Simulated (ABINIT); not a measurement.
An input for ABINIT 10.8.3 (PbI2 (P-3m1)):

```
acell 3*1.0 Angstrom
rprim 
  4.554999999978 0.000000000005 0.000000000000
  -2.277499999993 3.944745714217 0.000000000000
  0.000000000000 0.000000000000 6.977000000000
ntypat 2
znucl 82 53
natom 3
typat 1 2 2
xred 
  0.000000000000 0.000000000000 0.000000000000
  0.333333333333 0.666666666667 0.265000000000
  0.666666666667 0.333333333333 0.735000000000
pp_dirpath "pseudos"
pseudos "Pb.upf, I.upf"
ecut 34
ngkpt 6 6 4
nshiftk 1
shiftk 0 0 0
kptopt 1
chksymbreak 0
nband 41
occopt 1
tolvrs 1e-10
nstep 60
prtwf 0
optforces 0
optstress 0
indata_prefix "in"
outdata_prefix "out"
tmpdata_prefix "tmp"
```

```sh
OMP_NUM_THREADS=1 mpirun -n 4 abinit run.abi > log
```

Question: How long will it take on 4 MPI ranks of Arm Neoverse V1, shared host, and how much memory?

It took 1.9 min; on shared hardware allow 57 s to 3.8 min. Peak host memory was 0.5 GiB.

[Paths, hosts, dates, memory and timing lines, banners, echoed tables and standing remarks are left out of the program output.]

[Logs are printed without paths, hosts, clocks, repeated set-up lines and the standing remarks that a program may print on its own settings, such as how far it seeks lower states.]

[Runs of the session that timed out or met a known fault of the program may be left out.]

[Hosts, paths, dates, database ids (printed as entryN), source tags and the programs' standing remarks are cut or masked in the printed files.]

[G0W0 gaps are taken among the corrected bands and points alone; a level outside them can change the order at an edge.]

[Where the unnamed code stands beside ABINIT at settings called matched, ABINIT's density can come from a denser mesh and the files from another edition; pairs whose starting gaps differed by over 0.03 eV were left out, so agreement reads better than it is.]
